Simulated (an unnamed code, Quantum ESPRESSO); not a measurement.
# Polarisability and absorbance of two-dimensional Te2Mo (model structure), part 2 of 4

Aim: how much light one layer of Te2Mo (model structure) absorbs, and at which energies. The cell was made here by substitution or stacking, whether or not such a phase is known. The cell is first relaxed with the unnamed code.

Quantum ESPRESSO 7.5; DFT, PBE, plane waves with norm-conserving potentials (PseudoDojo), scalar-relativistic, independent-particle optical response without local fields and without the non-local commutator.

So far: Starting point; Relaxation.

### 3. Ground state

The self-consistent density comes first; it also tells whether there is a gap, which decides the occupations and the need for a Drude term.

This step: DFT, PBE, plane waves with norm-conserving potentials (PseudoDojo), scalar-relativistic, ground state (Quantum ESPRESSO 7.5).

The cell differs from the one that the last finished run ended in (c 30.959 → 19.308 Å).

File scf.in:

```
&control
  calculation = 'scf'
  prefix = 'x'
  outdir = './tmp'
  pseudo_dir = './'
  verbosity = 'high'
/
&system
  ibrav = 0
  nat = 3
  ntyp = 2
  ecutwfc = 70
  occupations = 'smearing'
  smearing = 'fd'
  degauss = 0.003675
  nbnd = 27
/
&electrons
  conv_thr = 1e-09
  electron_maxstep = 100
/
ATOMIC_SPECIES
  Te 1.0 Te.upf
  Mo 1.0 Mo.upf
CELL_PARAMETERS angstrom
  3.554847923692 -0.000000002814 0.000000000000
  -1.777423959408 3.078588609914 0.000000000000
  0.000000000000 0.000000000000 19.307631060000
ATOMIC_POSITIONS crystal
  Te 0.333333333333 0.666666666667 0.593638925800
  Te 0.333333333333 0.666666666667 0.406361074200
  Mo 0.000000000000 0.000000000000 0.500000000000
K_POINTS automatic
  7 7 1 0 0 0
```

Launch:

```
$ mpirun -n 4 pw.x -nk 4 -in scf.in
```

The log of the run:

```text
for quantum simulation of materials; please cite

     using ibrav=0 with symmetry is DISCOURAGED, use correct ibrav instead

     G-vector sticks info
     --------------------
     sticks:   dense  smooth     PW     G-vecs:    dense   smooth      PW
     Sum         859     859    253               112677   112677   17275

     Using Slab Decomposition

     bravais-lattice index     =            0
     lattice parameter (alat)  =       6.7177  a.u.
     unit-cell volume          =    1425.9302 (a.u.)^3
     number of atoms/cell      =            3
     number of atomic types    =            2
     number of electrons       =        46.00
     number of Kohn-Sham states=           27
     kinetic-energy cutoff     =      70.0000  Ry
     charge density cutoff     =     280.0000  Ry
     scf convergence threshold =      1.0E-09
     mixing beta               =       0.7000
     number of iterations used =            8  plain     mixing
     Exchange-correlation= PBE
                           (   1   4   3   4   0   0   0)

     celldm(1)=   6.717689  celldm(2)=   0.000000  celldm(3)=   0.000000
     celldm(4)=   0.000000  celldm(5)=   0.000000  celldm(6)=   0.000000

     crystal axes: (cart. coord. in units of alat)
               a(1) = (   1.000000  -0.000000   0.000000 )
               a(2) = (  -0.500000   0.866025   0.000000 )
               a(3) = (   0.000000   0.000000   5.431352 )

     reciprocal axes: (cart. coord. in units 2 pi/alat)
               b(1) = (  1.000000  0.577350 -0.000000 )
               b(2) = (  0.000000  1.154701 -0.000000 )
               b(3) = ( -0.000000 -0.000000  0.184116 )

     ./Te.upf
     Pseudo is Norm-conserving + core correction, Zval = 16.0
     Generated using ONCVPSP code by D. R. Hamann
     Using radial grid of 1294 points,  6 beta functions with:
                l(1) =   0
                l(2) =   0
                l(3) =   1
                l(4) =   1
                l(5) =   2
                l(6) =   2

     ./Mo.upf
     Pseudo is Norm-conserving + core correction, Zval = 14.0
     Generated using ONCVPSP code by D. R. Hamann
     Using radial grid of 1640 points,  6 beta functions with:
                l(1) =   0
                l(2) =   0
                l(3) =   1
                l(4) =   1
                l(5) =   2
                l(6) =   2

     atomic species   valence    mass     pseudopotential
     Te               16.00     1.00000     Te( 1.00)
     Mo               14.00     1.00000     Mo( 1.00)

     12 Sym. Ops. (no inversion) found

                                    s                        frac. trans.

     [... symmetry matrices left out ...]
   Cartesian axes

     site n.     atom                  positions (alat units)
         1        Te     tau(   1) = (   0.0000000   0.5773503   3.2242621  )
         2        Te     tau(   2) = (   0.0000000   0.5773503   2.2070901  )
         3        Mo     tau(   3) = (   0.0000000   0.0000000   2.7156761  )

   Crystallographic axes

     site n.     atom                  positions (cryst. coord.)
         1        Te     tau(   1) = (  0.3333333  0.6666667  0.5936389  )
         2        Te     tau(   2) = (  0.3333333  0.6666667  0.4063611  )
         3        Mo     tau(   3) = (  0.0000000  0.0000000  0.5000000  )

     number of k points=     8  Fermi-Dirac smearing, width (Ry)=  0.0037
                       cart. coord. in units 2pi/alat
        k(    1) = (   0.0000000   0.0000000   0.0000000), wk =   0.0408163
        k(    2) = (   0.0000000   0.1649572   0.0000000), wk =   0.2448980
        k(    3) = (   0.0000000   0.3299144   0.0000000), wk =   0.2448980
        k(    4) = (   0.0000000   0.4948717   0.0000000), wk =   0.2448980
        k(    5) = (   0.1428571   0.2474358   0.0000000), wk =   0.2448980
        k(    6) = (   0.1428571   0.4123930   0.0000000), wk =   0.4897959
        k(    7) = (   0.1428571   0.5773503   0.0000000), wk =   0.2448980
        k(    8) = (   0.2857143   0.4948717   0.0000000), wk =   0.2448980

                       cryst. coord.
        k(    1) = (   0.0000000   0.0000000   0.0000000), wk =   0.0408163
        k(    2) = (   0.0000000   0.1428571   0.0000000), wk =   0.2448980
        k(    3) = (   0.0000000   0.2857143   0.0000000), wk =   0.2448980
        k(    4) = (   0.0000000   0.4285714   0.0000000), wk =   0.2448980
        k(    5) = (   0.1428571   0.1428571   0.0000000), wk =   0.2448980
        k(    6) = (   0.1428571   0.2857143   0.0000000), wk =   0.4897959
        k(    7) = (   0.1428571   0.4285714   0.0000000), wk =   0.2448980
        k(    8) = (   0.2857143   0.2857143   0.0000000), wk =   0.2448980

     Dense  grid:   112677 G-vectors     FFT dimensions: (  36,  36, 200)

     Initial potential from superposition of free atoms

     starting charge      45.9982, renormalised to      46.0000

     negative rho (up, down):  7.344E-05 0.000E+00
     Starting wfcs are   28 randomized atomic wfcs

     Self-consistent Calculation

     iteration #  1     ecut=    70.00 Ry     beta= 0.70
     Davidson diagonalization with overlap

------------------
     ethr =  1.00E-02,  avg # of iterations =  2.1

     Threshold (ethr) on eigenvalues was too large:
     Diagonalizing with lowered threshold

     Davidson diagonalization with overlap

------------------
     ethr =  3.21E-04,  avg # of iterations =  3.0

     negative rho (up, down):  1.431E-05 0.000E+00

     total energy              =    -559.96922748 Ry
     estimated scf accuracy    <       0.17893609 Ry

     iteration #  2     ecut=    70.00 Ry     beta= 0.70
     Davidson diagonalization with overlap

------------------
     ethr =  3.89E-04,  avg # of iterations =  3.0

     negative rho (up, down):  1.149E-05 0.000E+00

     total energy              =    -559.79760900 Ry
     estimated scf accuracy    <       1.55537415 Ry

     iteration #  3     ecut=    70.00 Ry     beta= 0.70
     Davidson diagonalization with overlap

------------------
     ethr =  3.89E-04,  avg # of iterations =  3.0

     negative rho (up, down):  5.180E-06 0.000E+00

     total energy              =    -560.02161793 Ry
     estimated scf accuracy    <       0.23309150 Ry

     iteration #  4     ecut=    70.00 Ry     beta= 0.70
     Davidson diagonalization with overlap

------------------
     ethr =  3.89E-04,  avg # of iterations =  2.0

     negative rho (up, down):  2.200E-07 0.000E+00

     total energy              =    -560.04442075 Ry
     estimated scf accuracy    <       0.00397063 Ry

     iteration #  5     ecut=    70.00 Ry     beta= 0.70
     Davidson diagonalization with overlap

------------------
     ethr =  8.63E-06,  avg # of iterations =  3.0

     total energy              =    -560.04511177 Ry
     estimated scf accuracy    <       0.00010298 Ry

     iteration #  6     ecut=    70.00 Ry     beta= 0.70
     Davidson diagonalization with overlap

------------------
     ethr =  2.24E-07,  avg # of iterations =  3.8

     total energy              =    -560.04514447 Ry
     estimated scf accuracy    <       0.00001020 Ry

     iteration #  7     ecut=    70.00 Ry     beta= 0.70
     Davidson diagonalization with overlap

------------------
     ethr =  2.22E-08,  avg # of iterations =  2.0

     total energy              =    -560.04514604 Ry
     estimated scf accuracy    <       0.00000073 Ry

     iteration #  8     ecut=    70.00 Ry     beta= 0.70
     Davidson diagonalization with overlap

------------------
     ethr =  1.58E-09,  avg # of iterations =  2.0

     total energy              =    -560.04514615 Ry
     estimated scf accuracy    <       0.00000002 Ry

     iteration #  9     ecut=    70.00 Ry     beta= 0.70
     Davidson diagonalization with overlap

------------------
     ethr =  4.94E-11,  avg # of iterations =  4.0

     total energy              =    -560.04514615 Ry
     estimated scf accuracy    <          6.6E-09 Ry

     iteration # 10     ecut=    70.00 Ry     beta= 0.70
     Davidson diagonalization with overlap

------------------
     ethr =  1.44E-11,  avg # of iterations =  2.0

     End of self-consistent calculation

          k = 0.0000 0.0000 0.0000 ( 14023 PWs)   bands (ev):

   -59.3940 -35.2336 -35.2336 -35.2233 -35.2233 -35.1714 -35.1714 -35.1611
   -35.1611 -35.1511 -35.1424 -33.5378 -33.4091 -33.4091 -11.2293 -10.2929
    -3.5884  -0.3862  -0.3190  -0.3190   0.4511   0.4511   0.8797   4.3596
     4.3596   4.6234   4.6234

     occupation numbers
     1.0000   1.0000   1.0000   1.0000   1.0000   1.0000   1.0000   1.0000
     1.0000   1.0000   1.0000   1.0000   1.0000   1.0000   1.0000   1.0000
     1.0000   1.0000   1.0000   1.0000   1.0000   1.0000   1.0000   0.0000
     0.0000   0.0000   0.0000

          k = 0.0000 0.1650 0.0000 ( 14075 PWs)   bands (ev):

   -59.3925 -35.2318 -35.2296 -35.2261 -35.2198 -35.1729 -35.1721 -35.1659
   -35.1615 -35.1496 -35.1405 -33.5261 -33.4329 -33.4135 -10.9594 -10.1056
    -3.2959  -0.9098  -0.8492  -0.0990   0.1151   0.5468   0.8249   3.4777
     3.5757   4.1037   4.5675

     occupation numbers
     1.0000   1.0000   1.0000   1.0000   1.0000   1.0000   1.0000   1.0000
     1.0000   1.0000   1.0000   1.0000   1.0000   1.0000   1.0000   1.0000
     1.0000   1.0000   1.0000   1.0000   1.0000   1.0000   1.0000   0.0000
     0.0000   0.0000   0.0000

     [... further k points left out ...]

     the Fermi energy is     1.8735 ev

!    total energy              =    -560.04514616 Ry
     estimated scf accuracy    <          1.6E-10 Ry
     smearing contrib. (-TS)   =      -0.00000003 Ry
     internal energy E=F+TS    =    -560.04514612 Ry

     The total energy is F=E-TS. E is the sum of the following terms:
     one-electron contribution =   -2309.00270384 Ry
     hartree contribution      =    1155.78083247 Ry
     xc contribution           =    -119.21012608 Ry
     ewald contribution        =     712.38685132 Ry

     convergence has been achieved in  10 iterations

     XML data file, charge density, pseudopotentials, collected wavefunctions

=------------------------------------------------------------------------------=
   JOB DONE.
=------------------------------------------------------------------------------=
```

Numbers from this step:

| Item | Value |
| --- | --- |
| total energy | -560.0 Ry |
| gap on the k-mesh | 1.390 eV |
| direct gap on the mesh | 1.390 eV |

There is a gap, 1.39 eV on this mesh (points off the mesh can give less), so no carriers' term is needed.

(Part 2 of 4 ends here.)

[Machine, clock, banner and «Message from routine» lines are left out of the logs.]

[Logs are printed without paths, hosts, clocks, repeated set-up lines and the standing remarks that a program may print on its own settings, such as how far it seeks lower states.]

[Hosts, paths, dates, database ids (printed as entryN), source tags and the programs' standing remarks are cut or masked in the printed files.]
